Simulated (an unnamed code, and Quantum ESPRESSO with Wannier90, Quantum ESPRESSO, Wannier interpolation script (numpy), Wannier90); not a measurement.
# HfBe2 in the unnamed code and in Quantum ESPRESSO with Wannier90

The same cell of HfBe2 goes through two programs. Which numbers are robust?

Main program and level: unnamed code, and Quantum ESPRESSO with Wannier90; PBE, plane waves, spinors with spin–orbit coupling; Wannier interpolation.

### 1. Starting point

It takes space group P6/mmm (No. 191, hexagonal). Conventional cell: a = 3.780 Å, b = 3.780 Å, c = 3.170 Å, α = 90.00°, β = 90.00°, γ = 120.00°. Hf has 12 Be at 2.70 Å nearest. Nearest to Be lie 3 Be at 2.18 Å and 6 Hf at 2.70 Å. Farther neighbours are not listed.

Structure file:

```cif
data_structure
_symmetry_space_group_name_H-M 'P 1'
_symmetry_Int_Tables_number 1
_cell_length_a 3.7795
_cell_length_b 3.7795
_cell_length_c 3.1700
_cell_angle_alpha 90.000
_cell_angle_beta 90.000
_cell_angle_gamma 120.000
_cell_volume 39.22
loop_
_atom_site_label
_atom_site_type_symbol
_atom_site_fract_x
_atom_site_fract_y
_atom_site_fract_z
_atom_site_occupancy
Hf1 Hf 0.00000 0.00000 0.00000 1
Be2 Be 0.33333 0.66667 0.50000 1
Be3 Be 0.66667 0.33333 0.50000 1
```

The cell is taken from the Materials Project. The cell comes from a database of computed structures and need not be a phase that has been made.

### 2. The state with spin–orbit coupling, the unnamed code

Without spin–orbit coupling the spin Hall conductivity of a non-magnetic crystal vanishes, so the run uses two-component states. It also sets the energy scale for the windows of the Wannier step. A path through the zone is solved too, as a test for the model.

input.yaml reads:

```yaml
crystal:
  lattice:
    - [3.7795013321, 0.0, 0.0]
    - [-1.8897506661, 3.2731441672, 0.0]
    - [0.0, 0.0, 3.1699582]
  atoms:
    - { symbol: Hf, position: [0.0, 0.0, 0.0] }
    - { symbol: Be, position: [0.33333333, 0.66666667, 0.5] }
    - { symbol: Be, position: [0.66666667, 0.33333333, 0.5] }
kpoints:
  mp_grid: { grid: [6, 6, 7] }
  band_path:
    path:
      - [0.0, 0.0, 0.0]
      - [0.5, 0.0, 0.0]
      - [0.3333333333, 0.3333333333, 0.0]
      - [0.0, 0.0, 0.0]
      - [0.0, 0.0, 0.5]
      - [0.5, 0.0, 0.5]
    npoints: 15
scf:
  occupations: { method: fermi_dirac, width: 0.05 }
  n_extra_bands: 28
  max_iter: 120
hamiltonian:
  xc: pbe
magnetization:
  noncollinear: true
  spin_orbit: true
output:
  write_bands: true
  eigenvalues: true
checkpoint:
  write: ck
```

Command:

```sh
$ dft run input.yaml --threads 4 --pin off --max-ram 9216MiB --backend cpu --events-out ev --progress --plain --runs-dir out
```

Numbers of over 12 decimals in the logs are rounded to 6 here.

The program printed:

```text
scf.n_extra_bands = 28 over 30 filled bands (N_el = 30.0): the run solves 58 bands
Engine: dft, aarch64-unknown-linux-gnu
Pseudopotentials: kind: paw_fr
Pseudopotential: Hf, paw_fr, valence charge 26, recommended cutoff 420 eV (normal), Hf.paw#standard-fr
Pseudopotential: Be, paw_fr, valence charge 2, recommended cutoff 420 eV (normal), Be.paw#standard-fr
Functional definition: PBE
[...]
k-point 0: bands = [... 26 lower, 12.5758, 12.5758, 13.1085, 13.1085, 17.2893, 17.2893, 18.0074, 18.0074, ... 24 higher]
  k-point 1: bands = [... 26 lower, 12.8540, 12.8540, 12.9354, 12.9354, 16.2474, 16.2474, 16.5495, 16.5495, ... 24 higher]
  k-point 2: bands = [... 26 lower, 13.4908, 13.4908, 13.6759, 13.6759, 14.7798, 14.7798, 14.9800, 14.9800, ... 24 higher]
  k-point 27: bands = [... 26 lower, 12.2845, 12.2845, 12.6954, 12.6954, 12.8090, 12.8090, 16.9178, 16.9178, ... 24 higher]
[key lines of the parts left out:]
SCF converged after 8 iterations
Magnetization: |M| = 0.0000 μB,  M = (+0.0000, +0.0000, +0.0000) μB
Free energy (F): -15926.040248 eV
Fermi energy:    13.486776 eV
```

It took 9.4 s on 4 threads of Arm Neoverse V1, shared host; peak memory 0.54 GiB.

Read from the output:

```
Fermi energy : 13.49 eV
```

The run, held to time reversal, converged; its Fermi energy lies at 13.49 eV on this program's zero.

### 3. The Wannier set

Hall sums need up to millions of k-points, far too many to solve directly. Wannier functions carry the Hamiltonian from a coarse mesh to any point. States in the frozen window are kept exactly on the mesh, and the wide outer window gives the s and p orbitals states to project on.

Trial orbitals: Hf 6s, Hf 6p, Hf 5d, Be 2s and Be 2p (34 spinor functions). The windows are counted from the Fermi energy of the run before: outer to 44.8 eV above it, frozen to 3.0 eV.

input.yaml, the sections that differ from step 2:

```yaml
kpoints:
  mp_grid: { grid: [6, 6, 7] }
checkpoint:
  read: ck
output:
  wannier:
    kmesh: [4, 4, 4]
    projections:
      - { species: Hf, l: s, shell: 6 }
      - { species: Hf, l: p, shell: 6 }
      - { species: Hf, l: d, shell: 5 }
      - { species: Be, l: s, shell: 2 }
      - { species: Be, l: p, shell: 2 }
    seedname: w
    disentanglement:
      window: [5.34, 58.32]
      frozen_window: [5.34, 16.49]
      conv_tol: 1.0e-07
      mix: 1.0
    minimise: true
    conv_tol: 1.0e-05
    max_iter: 1500
    write_tb: true
# crystal, scf, hamiltonian, magnetization: as in step 2
```

The program printed:

```text
Hf: the file doesn't list 6p, so it is added from the neutral free atom; the dataset's partial waves leave at most 7.4e-4 of an orbital's norm unspanned inside its sphere
Be: the file doesn't list 2p, so it is added from the neutral free atom; the dataset's partial waves leave at most 6.6e-4 of an orbital's norm unspanned inside its sphere
[...]
Crystal: 3 atoms, lattice volume = 39.215 Å³
[...]
WARN: <dir> 2294 periodic images of 2274 elements of H(R) lie 4.88e-4 to 1.95e-3 Å beyond their element's nearest image, near the 9.77e-4 Å window within which an element is shared among its images; whether they share it moves the interpolated H(k) by 5.0e-2 eV (Frobenius norm, root mean square over the Brillouin zone); at the model's own mesh points H(k) does not change
[key lines of the parts left out:]
SCF converged after 2 iterations
Magnetization: |M| = 0.0000 μB,  M = (+0.0000, +0.0000, +0.0000) μB
Free energy (F): -15926.040248 eV
Fermi energy:    13.486776 eV
```

Run time: 31 s. Hardware: 4 threads; peak memory 0.78 GiB.

Numbers from this step:

```
gauge-invariant spread                         : 26.31 Å²
total spread                                   : 34.13 Å²
line searches of the spread                    : 48
subspace iterations                            : 105
mean miss of frozen states between mesh points : 0.02271 eV
```

### 4. Interpolation on dense meshes

The spin Berry curvature peaks sharply where spin–orbit coupling splits states near the Fermi energy, so the sum is repeated on finer meshes, and a temperature smooths the occupation step.

A script picks the subspace from the projections, lowers the spread by a short descent, and takes spin and orbital operators from the orthonormalised projections. Pairs of states closer than 0.02 eV are damped in the spin and orbital sums (the key broadening serves the optics alone). Meshes are rounded to multiples of the Wannier mesh, and the results are averaged over the point group, which imposes its zeros and equalities. The tops of the windows are set anew from the energies on the Wannier mesh. The key l_leaves_out drops the listed p shells from the orbital operator. 

berry.in reads:

```
seed = w
model = projections
fermi_energy = 13.48678
temperature = 300
threads = 4
electrons = 8
meshes = 24 24 24  52 52 52  76 76 76
reduce_mesh = true
outer_window = 5.34 56.71
frozen_window = 5.34 16.49
subspace_iterations = 15
spread_steps = 150
start = atomic
l_leaves_out = 2 6 7  # p shells of the metals
broadening = 0.1
bands_file = bands.tsv
path = 0 0 0  0.5 -0 0  0.33333333 0.33333333 0  0 0 0  0 0 0.5  0.5 -0 0.5
check_window = 1.5
```

Command:

```sh
$ python berry.py berry.in
```

The program printed:

```text
Wannier interpolation of Berry-phase quantities

 bands 114, functions 34, k-points 64 (4 4 4), neighbours 8
 states in the outer window: 74 to 90; frozen: 8 to 16
 subspace: Omega_I = 26.4774 A^2 after 15 iterations; least singular value of the projections 7.16e-02; spread descent 150 steps; share on the trial orbitals 0.9838
 total spread 33.9404 A^2
   n      centre (A)                     spread (A^2)
   1    0.8223    0.1642   -0.0008     1.2132
   2   -0.2668   -0.7947    0.0011     1.2129
   3    0.0056    0.0040   -0.8239     1.1908
   4    0.0000   -0.0005   -0.8240     1.1908
   5   -0.7648    0.3492    0.0005     1.2134
   6    0.6770   -0.5014    0.0015     1.2118
[...]
sums are averaged over 48 operations of the point group (24 with time reversal)
 Fermi level of the model for 8 electrons at 300 K: 13.5068 eV (+20 meV from the typed one)

 bands on the path within 1.5 eV of the Fermi level: miss against the run's own, r.m.s. 30.7 meV, largest 128 meV (630 levels)
 model ready after 23 s

 anomalous Hall conductivity at the Fermi level (S/cm)
   mesh            T = 0: yz          zx          xy    |  T: yz          zx          xy       seconds   points summed
   24   24   24          0.0         0.0         0.0  |         0.0         0.0         0.0       9.3     13824
   52   52   52          0.0         0.0         0.0  |         0.0         0.0         0.0       6.4      9408
   76   76   76          0.0         0.0         0.0  |         0.0         0.0         0.0      17.0     25600
 mesh 24 24 24: spin Hall z:xy x:yz y:zx    -127.4    -193.5    -421.4; orbital    1648.2    1770.1    2340.2; Nernst   0.000   0.000   0.000
 mesh 52 52 52: spin Hall z:xy x:yz y:zx    -114.0    -197.5    -390.0; orbital    1658.0    1771.5    2341.6; Nernst   0.000   0.000   0.000
 mesh 76 76 76: spin Hall z:xy x:yz y:zx    -114.0    -195.8    -412.6; orbital    1655.3    1771.5    2344.5; Nernst   0.000   0.000   0.000
 largest part removed by the averaging on the shifted mesh 24 24 24 (noise of model and mesh): ahc 3, shc 18, ohc 11

 at the Fermi level, T = 300 K: states below 8.000, density of states 1.617 /eV a cell
[...]
plasma energies xx yy zz (eV):    4.716    4.716    5.996
[...]
spin Hall conductivity ((hbar/e) S/cm); rows current, columns field
   x         0.0        0.0        0.0
             0.0        0.0     -195.8
             0.0      412.6        0.0
   y         0.0        0.0      195.8
             0.0        0.0        0.0
          -412.6        0.0        0.0
   z         0.0     -114.0        0.0
           114.0        0.0        0.0
             0.0        0.0        0.0
 orbital (atom-centred) Hall conductivity ((hbar/e) S/cm); rows current, columns field
   x         0.0        0.0        0.0
             0.0        0.0     1771.5
             0.0    -2344.5        0.0
   y         0.0        0.0    -1771.5
             0.0        0.0        0.0
          2344.5        0.0        0.0
   z         0.0     1655.3        0.0
         -1655.3        0.0        0.0
             0.0        0.0        0.0
[...]
done after 56 s
```

Elapsed: 56 s, on 4 threads; peak memory 0.54 GiB.

Counting electrons on the dense mesh moves the Fermi energy by +20 meV from the typed one; the mesh and smearing of the self-consistent run and the miss of the model all enter. All sums of the script use the moved value.

The model follows the run's bands within 1.5 eV of the Fermi energy to 31 meV r.m.s. and 128 meV at worst, inside the 50 and 400 meV that were set as limits.

On the meshes from coarse to fine the spin Hall component z:xy at 300 K reads -127, -114 and -114 (hbar/e) S/cm. The last step changes it by under 1 %.

T = 300 K, mesh [76, 76, 76]. Table of spin Hall conductivity by shift of the Fermi energy, zero at the neutral filling; values in (hbar/e) S/cm:

```tsv
shift of the Fermi energy (eV)	z:xy	x:yz	y:zx
-1.50	148	177	192
-1.40	240	219	270
-1.35	309	245	320
-1.25	460	308	425
-1.20	481	345	465
-1.10	415	404	512
-1.00	272	479	595
-0.95	146	524	653
-0.85	-109	575	772
-0.75	-188	578	773
-0.70	-167	580	738
-0.60	-57.2	483	550
-0.55	58.4	331	307
-0.45	433	191	20.5
-0.35	6.9	7	-225
-0.30	-118	-98.2	-351
-0.20	-156	-190	-452
-0.10	-138	-211	-452
-0.05	-127	-206	-439
0.00	-114	-196	-413
0.05	-102	-181	-386
0.10	-90.4	-167	-364
0.20	-74.8	-144	-322
0.30	-70.7	-131	-275
0.35	-74.4	-128	-261
0.45	-89.7	-130	-231
0.55	-106	-138	-208
0.60	-116	-143	-217
0.70	-146	-156	-224
0.75	-170	-164	-235
0.85	-220	-180	-236
0.95	-298	-200	-252
1.00	-371	-220	-280
1.10	-541	-274	-342
1.20	-656	-322	-404
1.25	-692	-346	-431
1.35	-748	-405	-508
1.40	-761	-442	-547
1.50	-778	-528	-649
```

### 5. The state with spin–orbit coupling, Quantum ESPRESSO

The second program starts from the same cell.

scf.in reads:

```
&control
  calculation = 'scf', prefix = 'w', outdir = './tmp', pseudo_dir = './pseudo'
/
&system
  ibrav = 0, nat = 3, ntyp = 2
  ecutwfc = 75
  occupations = 'smearing', smearing = 'fd', degauss = 0.003675
  nbnd = 49
  noncolin = .true., lspinorb = .true.
/
&electrons
  conv_thr = 1e-09, mixing_beta = 0.4, mixing_mode = 'plain', electron_maxstep = 100
/
CELL_PARAMETERS angstrom
 3.77950133 0.00000000 0.00000000
 -1.88975067 3.27314417 0.00000000
 0.00000000 0.00000000 3.16995820
ATOMIC_SPECIES
 Hf 1.0 Hf.upf
 Be 1.0 Be.upf
ATOMIC_POSITIONS crystal
 Hf 0.00000000 0.00000000 0.00000000
 Be 0.33333333 0.66666667 0.50000000
 Be 0.66666667 0.33333333 0.50000000
K_POINTS automatic
 6 6 7 0 0 0
```

Command:

```sh
$ OMP_NUM_THREADS=1 mpirun -n 4 pw.x -nk 4 -in scf.in > scf.out
```

The program printed:

```text
[excerpt: banner, timings and solver notes left out]
Program PWSCF v.7.5 starts
     bravais-lattice index     =            0
     lattice parameter (alat)  =       7.1422  a.u.
     unit-cell volume          =     264.6365 (a.u.)^3
     number of atoms/cell      =            3
     number of atomic types    =            2
     number of electrons       =        20.00
     number of Kohn-Sham states=           49
[...]
Called by electrons:
     Called by c_bands:
     Called by *egterg:
     Called by h_psi:
     General routines
     Parallel routines
=------------------------------------------------------------------------------=
   JOB DONE.
=------------------------------------------------------------------------------=
=------------------------------------------------------------------------------=
   JOB DONE.
=------------------------------------------------------------------------------=
[key lines of the parts left out:]
!    total energy              =    -168.92673964 Ry
the Fermi energy is    10.7401 ev
convergence has been achieved in   8 iterations
```

This step gave:

```
Fermi energy : 10.74 eV
```

The run, held to time reversal, converged; its Fermi energy lies at 10.74 eV on this program's zero.

### 6. Non-self-consistent run

This interface needs every point of a uniform mesh, without symmetry, and many empty states for the outer window.

nscf.in reads:

```
&control
  calculation = 'nscf', prefix = 'w', outdir = './tmp', pseudo_dir = './pseudo', verbosity = 'low'
/
&system
  ibrav = 0, nat = 3, ntyp = 2
  ecutwfc = 75
  occupations = 'smearing', smearing = 'fd', degauss = 0.003675
  nbnd = 82
  noncolin = .true., lspinorb = .true.
  nosym = .true., noinv = .true.
/
&electrons
  conv_thr = 1e-09, mixing_beta = 0.4, mixing_mode = 'plain', electron_maxstep = 100, diago_full_acc = .true.
/
CELL_PARAMETERS angstrom
 3.77950133 0.00000000 0.00000000
 -1.88975067 3.27314417 0.00000000
 0.00000000 0.00000000 3.16995820
ATOMIC_SPECIES
 Hf 1.0 Hf.upf
 Be 1.0 Be.upf
ATOMIC_POSITIONS crystal
 Hf 0.00000000 0.00000000 0.00000000
 Be 0.33333333 0.66666667 0.50000000
 Be 0.66666667 0.33333333 0.50000000
K_POINTS crystal
64
 0.0000000000 0.0000000000 0.0000000000 0.01562500
 0.0000000000 0.0000000000 0.2500000000 0.01562500
 0.0000000000 0.0000000000 0.5000000000 0.01562500
 ... (the rest of the uniform mesh)
```

Command:

```sh
$ OMP_NUM_THREADS=1 mpirun -n 4 pw.x -nk 4 -in nscf.in > nscf.out
```

The program printed:

```text
[excerpt: banner, timings and solver notes left out]
[banner, memory and clock lines left out]
     bravais-lattice index     =            0
     lattice parameter (alat)  =       7.1422  a.u.
     unit-cell volume          =     264.6365 (a.u.)^3
     number of atoms/cell      =            3
     number of atomic types    =            2
     number of electrons       =        20.00
     number of Kohn-Sham states=           82
     kinetic-energy cutoff     =      75.0000  Ry
     charge density cutoff     =     300.0000  Ry
[...]
31.7563  31.7563  32.0417  32.0417  33.3496  33.3496  35.4722  35.4722
    36.5655  36.5655  36.9153  36.9153  38.8620  38.8620  41.2366  41.2366
    41.5299  41.5299  42.3290  42.3290  42.5509  42.5509  44.1272  44.1272
    45.4763  45.4763  46.8202  46.8202  47.4376  47.4376  47.7427  47.7427
    49.4931  49.4931
     the Fermi energy is    10.8525 ev
     (compare with:    10.7401 eV, computed in scf)
     XML data file, pseudopotentials, collected wavefunctions
```

### 7. Overlaps, projections and spin matrices

Overlaps between neighbouring points give spreads and the position operator; the spin matrices serve the spin current.

pw2wan.in reads:

```
&inputpp
  outdir = './tmp', prefix = 'w', seedname = 'w'
  write_mmn = .true., write_amn = .true., write_spn = .true., spn_formatted = .true.
/
```

Command:

```sh
$ OMP_NUM_THREADS=1 mpirun -n 4 pw2wannier90.x -in pw2wan.in > pw2wannier90.out
```

The program printed:

```text
[excerpt: banner, timings and solver notes left out]
[banner, memory and clock lines left out]
     Reading nscf_save data
     ./tmp/w.save/
     IMPORTANT: XC functional enforced from input :
     Exchange-correlation= PBE
                           (   1   4   3   4   0   0   0)
     Any further DFT definition will be discarded
     Please, verify this is what you really want
     Reading collected, re-writing distributed wavefunctions
      Spin CASE ( non-collinear )
  Wannier mode is: standalone
  -----------------
  *** Reading nnkp
  -----------------
[...]
0.000000    0.000000    0.000000  1  1  1    1.000000
[... cut ...]
  *** Compute  A projections
  Number of local k points =       64
  AMN calculated
  ---------------
  *** Compute  M
  ---------------
  Number of local k points =       64
  MMN calculated
  ------------------
  *** Compute  Spin
  ------------------
  Number of local k points =       64
  SPIN calculated
  *** Orbital terms are not computed
  *** SHC terms are not computed
  ----------------
  *** Write bands
  ----------------
  *** Plot info is not printed
  *** Parity info is not printed
  ------------
  *** Stop pp
  ------------
     Internal routines:
     Internal routines:
```

### 8. Wannier90

The subspace is chosen for smoothness across the zone with the frozen states kept; with no localisation steps the functions are the projections of the trial orbitals on that subspace.

w.win reads:

```
num_wann = 34
num_bands = 70
exclude_bands = 1-12
dis_win_max = 46.69
dis_froz_max = 13.74
dis_num_iter = 100
dis_conv_tol = 1e-7
dis_mix_ratio = 0.8
num_iter = 0
conv_tol = 1e-6
conv_window = 4
num_print_cycles = 50
guiding_centres = true
spinors = true
spn_formatted = true
write_u_matrices = true
begin projections
f=0.000000,0.000000,0.000000:s;p;d
f=0.333333,0.666667,0.500000:s;p
f=0.666667,0.333333,0.500000:s;p
end projections
begin unit_cell_cart
ang
 3.77950133 0.00000000 0.00000000
 -1.88975067 3.27314417 0.00000000
 0.00000000 0.00000000 3.16995820
end unit_cell_cart
begin atoms_frac
Hf 0.00000000 0.00000000 0.00000000
Be 0.33333333 0.66666667 0.50000000
Be 0.66666667 0.33333333 0.50000000
end atoms_frac
mp_grid = 4 4 4
begin kpoints
 0.0000000000 0.0000000000 0.0000000000
 0.0000000000 0.0000000000 0.2500000000
 0.0000000000 0.0000000000 0.5000000000
 ... (the rest of the uniform mesh)
end kpoints
```

Command:

```sh
$ OMP_NUM_THREADS=1 mpirun -n 4 wannier90.x w > wannier90.out
```

The program printed:

```text
[excerpt: banners, tables of k-points and intermediate centres left out]
                                    SYSTEM
                                    ------
                              Lattice Vectors (Ang)
                    a_1     3.779501   0.000000   0.000000
                    a_2    -1.889751   3.273144   0.000000
                    a_3     0.000000   0.000000   3.169958
                   Unit Cell Volume:      39.21509  (Ang^3)
                        Reciprocal-Space Vectors (Ang^-1)
                    b_1     1.662438   0.959809  -0.000000
[...]
 All done: wannier90 exiting
```

Numbers from this step:

* gauge-invariant spread: 28.75 Å²
* diagonal spread: 0.001125 Å²
* off-diagonal spread: 21.42 Å²
* total spread: 50.17 Å²

Interpolated by postw90 (geninterp) along a path through the zone, the model misses the run's bands near the Fermi energy by 26 meV r.m.s. (107 meV at most).

(Continued in part 2 of 2.)

[Logs and program files are shortened in this print: banners, set-up blocks, solver, clock and traceback lines can be left out without a mark of their own.]

[Logs are printed without paths, hosts, clocks, repeated set-up lines and the standing remarks that a program may print on its own settings, such as how far it seeks lower states.]

[Hosts, paths, dates, database ids (printed as entryN), source tags and the programs' standing remarks are cut or masked in the printed files.]

[Where a cell is said to come from a database of computed structures, the database is the Materials Project.]

[Lattice constants of own cells that a recipe calls measured were typed without a cited source.]
